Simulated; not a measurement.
# Charge state +1 of H_O in SiO2 (P3_121), part 2 of 2

How does the lattice of SiO2 (P3_121) respond to H_O at charge +1, and which states lie at the filling edge? The model is a cell of 72 host atoms with 1 O taken out and 1 H put in.

Plane-wave PAW DFT, r2SCAN; relaxation and single points of a defect supercell at fixed charge in a uniform background.

So far: Starting point; Geometry, r2SCAN.

**3. Single point**

Level of this step: plane-wave PAW DFT, r2SCAN; single point of a charged defect supercell on the structure relaxed with r2SCAN; PAW set soft_1.

Defect states can disperse in a cell of this size, so the energy is taken again at a 2×2×2 shifted mesh, on the relaxed structure. This run also reports how far each state near the gap is spread.

The sampling is now a 2×2×2 shifted mesh.

File qp1.point/input.yaml:

```yaml
crystal:
  checkpoint: "../qp1.relax.run"
  host: checkpoint
total_charge: 1
basis:
  ecutwfc: 500
  xc_grid: 2
hamiltonian:
  xc: r2scan
  pseudopotentials: { kind: paw, paw: { folder: soft_1 } }
kpoints:
  mp_grid: { grid: [2, 2, 2], shift: [0.5, 0.5, 0.5] }
scf:
  occupations: { method: fermi_dirac, width: 0.01 }
  max_iter: 60
output:
  forces: true
  eigenvalues: true
  charged_corrections:
    epsilon: [2.49, 2.49, 2.52]
    static_epsilon: [4.64, 4.64, 4.86]
    defect_position: [0.293394, 0.427913, 0.558959]
  eigenstates: { localisation: true }
  populations: true
  band_densities: [{ bands: [v1, v1] }, { bands: [c1, c1] }]
  write_density: true
  write_potential: true
  volumetric_format: npy
checkpoint:
  read: "../qp1.relax.run"
  write: "../qp1.point.run"
  compress: false
  write_wavefunctions: false
  write_every: 100000
```

Launch:

```
$ dft run input.yaml --threads 8 --pin off --max-ram 22609MiB --backend cpu --events-out ev --progress --plain --runs-dir out
```

Numbers of over 12 decimals in the logs are rounded to 6 here.

Output:

```text
[...]
crystal.checkpoint: the structure is that of <dir>, a `relax` run, at its step 7: its result, under r2scan at a charge of 1 e; 72 atoms read, 0 with a starting moment; crystal.structure_sha256 for this input is
[...]
Crystal: 72 atoms, lattice volume = 908.797 Å³
Basis set: ecut = 500 eV, 23025 PW (Γ), exchange–correlation on 144×144×160 points (8 copies of the dense FFT grid, shifted against one another)
Bands: 261, of which v1, the nominal top of the filled ones, is band 189 counted from 1 (188 counted from 0)
Symmetry: 1 space group operations
[...]
k-points: 4 of 8 (time reversal used)
[...]
Stability of the state it starts from, as read at its close in the unpolarized treatment: not read negative (Ritz values of 1 − χ₀K, real part plus size of imaginary part, from 0.95 to 1.1, by its mixing steps under no symmetry)
[...]
SCF iter   4: F=-42171.691633 eV  HF=-42171.691633 eV  |F-HF|=9.05e-9  |Δ(HF+E_count)|=   2.17e-8  Δρ=1.84e-6  dr2=2.71e-8  dr2_τ=1.43e-9  ethr=2.65e-11  ⟨swp⟩=13.0  Hψ=8303  notcnv=0
SCF 1 converged in 4 iterations: F = -42171.691633 eV  dr2 = 2.71e-8
[...]
SCF converged after 4 iterations
Free energy (F): -42171.691633 eV
[...]
Internal energy: -42171.691633 eV  (E = F + TS)
E sigma→0 (E₀):  -42171.691633 eV
Fermi energy:    4.602131 eV
[...]
--- Forces (eV/Å), atoms counted from 1 ---
  atom   1  Si     0.00086268    -0.00331634    -0.00159990
  atom   2  Si    -0.00317835     0.00093623    -0.01105172
  [... 1 atom left out ...]
  atom   4  O      0.00598425     0.00003277     0.00684743
  [... 4 atoms left out ...]
  atom   9  O     -0.00115163    -0.00352044     0.00018480
  atom  10  Si     0.00850272    -0.01076834    -0.00615687
  [... 3 atoms left out ...]
  atom  14  H     -0.01024521     0.00861550     0.01237698
  atom  15  O      0.00741811     0.01240107    -0.01286819
  atom  16  O     -0.00989488     0.00582972    -0.00755298
  [... 9 atoms left out ...]
  atom  26  O      0.00773459     0.00338710     0.00112446
  [... 3 atoms left out ...]
  atom  30  Si    -0.00410672    -0.00348145     0.01269981
  [... 3 atoms left out ...]
  atom  34  O     -0.00163407     0.00443395    -0.00248990
  atom  35  O      0.00123672    -0.00187114    -0.00316690
  [... 37 atoms left out ...]
  max |Σ_I F_I| component: 1.11e-3 eV/Å
[...]
F Makov-Payne    = n/a  (the rows are of the electrons' constant alone; dft place-levels tells what screens the charge)
[...]
--- Band table (eV) ---
[...]
[... further k-points left out ...]
--- Löwdin populations: 72 sites ---
  site symbol       q [e]
     0     Si      2.1935
     1     Si      2.1858
  [... 1 atom left out ...]
     3      O      6.7679
  [... 4 atoms left out ...]
     8      O      6.7688
     9     Si      2.2664
  [... 3 atoms left out ...]
    13      H      1.2028
    14      O      6.7665
    15      O      6.7699
  [... 9 atoms left out ...]
    25      O      6.7928
  [... 3 atoms left out ...]
    29     Si      2.2495
  [... 3 atoms left out ...]
    33      O      6.7645
    34      O      6.7619
  [... 37 atoms left out ...]
  spilling = 0.013704 (of n_electrons = 378.000000)
--- Band densities, each state counted as filled ---
  window                                       electrons  max residual (eV)  cut levels
  bands: [v1, v1]                               2.000000             3.0e-9           0
  bands: [c1, c1]                               2.000000             1.6e-4           0
```

The job ended after 64 s (8 threads of Arm Neoverse V2, shared host; peak memory 5.3 GiB; 7.8 min of CPU time).

In the SCF lines HF is the Harris–Foulkes energy and dr2 the Hartree energy of the density residual, in eV; the loop may stop once dr2 is under the threshold and the program's other checks hold. Hψ counts applications of the Hamiltonian.

Under r2SCAN at a 2×2×2 shifted mesh the largest force component on this structure is 0.02 eV/Å.

States next to the filling edge at the first k-point, on the run's own zero (eigenstates.tsv). The participation number counts the atoms that a state is spread over, of 72; bands count from 0.

```
spin  band  energy (eV)  occupation  participation  largest share on  share
both   183        1.802        2.00           27.4               O72   0.09
both   184        1.870        2.00           32.9                O5   0.06
both   185        1.882        2.00           30.5               O59   0.07
both   186        1.926        2.00           32.9               O25   0.07
both   187        1.949        2.00           31.7               O18   0.06
both   188        1.970        2.00           25.6               O41   0.08
both   189        7.234        0.00            6.2               H14   0.28
both   190        9.365        0.00           57.9               H14   0.05
both   191        9.778        0.00           19.5               H14   0.18
both   192        9.898        0.00           24.1               H14   0.14
both   193       10.164        0.00           44.6                O9   0.04
```

Under r2SCAN at the first k-point of a 2×2×2 shifted mesh, the highest filled state is spread over 26 of 72 atoms, and the lowest empty one, 5.26 eV above it, is spread over 6 of 72 atoms.

Valence electrons by atom (Löwdin), nearest atoms first, with the excess over far atoms of the same element, which can also hold differences between inequivalent host sites (the log counts sites from 0):

```
atom  distance from the centre (Å)  electrons  excess
 H14                          0.18      1.203       -
Si30                          1.67      2.250   0.057
Si10                          1.71      2.266   0.074
 O34                          2.41      6.764  -0.023
  O4                          2.54      6.768  -0.019
  O9                          2.58      6.769  -0.018
 O15                          2.58      6.767  -0.021
 O35                          2.59      6.762  -0.025
```

Smooth density of the highest filled band in the bc plane at fractional x = 0.293, through the centre, with atoms of Si and O and H within 0.45 Å of it.

Ten steps, logarithmic in the rise over the least value, from '0' (0.00 × 1e-2 Å⁻³) to '9' (3.91 × 1e-2 Å⁻³), each cell a mean:
```
2100121000123310000000000243
0000011110000000000000000011
1110000000000000000000000000
3432000000000000000000000012
5653100000000011000000000013
4654100000000001000000000012
1342000000000000000000000000
0110000000000000000000000000
0000111000000000011100000110
0000111000011000012100002552
0000000000011000011000002773
0000000000000000000000000232
0000000000000000000110000000
0000000000000000000110010000
1100000000000011100000000000
3321000000000134431000000012
4554200000001257652000000124
3564200000001236642000000023
1343101000000002320110000000
0111343200011000013442000111
0014665301344200025653113442
1013665302588300013553026873
4101333102489731011111035898
4200111000157631000000011587
```
Columns run along b (9.8 Å), rows up along c (10.8 Å). Atoms in or near the plane, at fractional coordinates: Si at (0.27, 0.00), O at (0.43, 0.06), Si at (0.25, 0.50), H at (0.41, 0.57), Si at (0.77, 0.00), O at (0.93, 0.06), Si at (0.77, 0.49), O at (0.92, 0.57).

Smooth density of the lowest empty band in the bc plane at fractional x = 0.293, through the centre, with atoms of Si and O and H within 0.45 Å of it.

Ten steps, logarithmic in the rise over the least value, from '_' (0.00 Å⁻³) to '@' (0.44 Å⁻³), each cell a mean:
```
________________________________________________________
________________________________________________________
________________________________________________________
________________________________________________________
________________________________________________________
____________________......__::::..______________________
____________________::==++==::..________________________
____________________--**##%%##++::______________________
________....__..--::::**%%@@@@##++....__________________
________..::..==**##++==##@@@@##++::--..__....__..::..__
____________::**%%@@%%**==****++--..::____....__..::::..
____________::++%%@@@@##==..::::..______________________
____________..--**%%%%**==..____________________________
______________..--++++==--..____________________________
__________________::::::..______________________________
________________________________________________________
________________________________________________________
________________________________________________________
________________________________________________________
________________________________________________________
________________________________________________________
________________________________________________________
________________________________________________________
________________________________________________________
```
Columns run along b (9.8 Å), rows up along c (10.8 Å). Atoms in or near the plane, at fractional coordinates: Si at (0.27, 0.00), O at (0.43, 0.06), Si at (0.25, 0.50), H at (0.41, 0.57), Si at (0.77, 0.00), O at (0.93, 0.06), Si at (0.77, 0.49), O at (0.92, 0.57).

Valence density in the bc plane at fractional x = 0.293, through the centre, with atoms of Si and O and H within 0.45 Å of it. It is the smooth field of the valence electrons, not physical close to the nuclei.

Values in e/Å³, 13 rows by 16 columns, each cell a mean:
```
0.1 0.0 0.1 0.3 0.3 0.2 0.3 0.2 0.1 0.0 0.1 0.3 0.3 0.2 0.3 0.2
0.1 0.1 0.1 0.1 0.1 0.1 0.0 0.0 0.1 0.1 0.1 0.1 0.2 0.1 0.0 0.1
1.1 0.7 0.1 0.0 0.0 0.0 0.0 0.3 0.9 0.5 0.1 0.0 0.0 0.0 0.0 0.3
0.9 0.6 0.2 0.1 0.0 0.0 0.1 0.3 1.0 0.6 0.1 0.0 0.0 0.0 0.1 0.3
0.3 0.3 0.7 0.5 0.1 0.1 0.3 0.3 0.3 0.4 0.6 0.3 0.1 0.2 0.8 0.9
0.4 0.2 0.6 0.7 0.3 0.4 1.1 0.6 0.2 0.4 0.9 0.7 0.3 1.0 5.1 3.8
0.1 0.0 0.2 0.3 0.2 0.3 0.3 0.1 0.0 0.1 0.2 0.3 0.2 0.4 1.1 0.7
0.0 0.0 0.1 0.2 0.3 0.2 0.1 0.0 0.0 0.0 0.1 0.2 0.3 0.2 0.1 0.0
0.6 0.4 0.1 0.1 0.1 0.0 0.0 0.1 0.5 0.3 0.1 0.1 0.1 0.0 0.0 0.1
1.6 1.1 0.2 0.0 0.0 0.0 0.0 0.3 1.4 0.9 0.2 0.0 0.0 0.0 0.0 0.4
0.5 0.4 0.3 0.2 0.1 0.0 0.1 0.3 0.4 0.4 0.3 0.2 0.1 0.0 0.1 0.3
0.5 0.3 0.7 0.7 0.3 0.4 2.2 2.6 0.5 0.3 0.8 0.8 0.3 0.4 2.2 2.5
0.4 0.1 0.2 0.4 0.2 0.7 3.5 3.6 0.5 0.1 0.3 0.4 0.2 0.7 3.5 3.6
```
Columns run along b (9.8 Å), rows up along c (10.8 Å). Atoms in or near the plane, at fractional coordinates: Si at (0.27, 0.00), O at (0.43, 0.06), Si at (0.25, 0.50), H at (0.41, 0.57), Si at (0.77, 0.00), O at (0.93, 0.06), Si at (0.77, 0.49), O at (0.92, 0.57).

From the caveats of place-levels on the r2SCAN run of this state at a 2×2×2 shifted mesh, each cut to its opening words:

- charge +1: its displacements don't fall off away from the defect: farther atoms stand 0.029 Å off the host's places

**4. Summary of results**

| Item | Value |
| --- | --- |
| charge | +1 |
| total moment | none, the run has no spin polarisation |
| energy gained in the first finished relaxation of this state as set up | 3.35 eV, from the randomly displaced start |
| largest displacement from the ideal sites | 0.26 Å |
| neighbours of H14 | Si 1.63, Si 1.68, O 2.50, O 2.53, O 2.54, O 2.54, O 2.55, O 2.56 Å |
| correction by place-levels, image charge and alignment (r2SCAN) | 0.34 eV |
| move of H14 off its site | 0.19 Å |
| highest filled state at the first k-point | spread over 26 of 72 atoms |
| lowest empty state at the first k-point | 5.26 eV above it, spread over 6 of 72 atoms |

**Reading.** At charge +1 the cell relaxes by 3.35 eV from its start (a figure that depends in part on that start) in its first finished relaxation; after the last one (r2SCAN) atoms stand up to 0.26 Å from the ideal sites; at the first k-point the highest filled state is spread over 26 of 72 atoms and the lowest empty one lies 5.26 eV above it. place-levels (r2SCAN) holds charge +1 at 0 μB, and puts (+2/+1) at 0.00 eV (with band filling) and (+1/0) at 4.10 eV above the valence top, with a gap of 6.60 eV. The energy fell by 3.345 eV from the randomly displaced start; against the sites as typed, O34 ends farthest off, by 0.26 Å, once the mean shift is taken out. Against a neutral run at the same places, place-levels reads the difference in charge as narrow (1.21 Å where it is widest against the cell, wide from 1.48 Å); the carrier so read can be that of either run. Limits: r2SCAN makes the gap too small and tends to spread out bound carriers.

[Logs are printed without paths, hosts, clocks, repeated set-up lines and the standing remarks that a program may print on its own settings, such as how far it seeks lower states.]

[Hosts, paths, dates, database ids (printed as entryN), source tags and the programs' standing remarks are cut or masked in the printed files.]

[A defect's name tells the site on which it was built; relaxed atoms can leave that site.]

[For some hosts the program warned that the k-mesh of the response run may be too coarse for force constants and the static dielectric constant; such warnings are not shown here.]
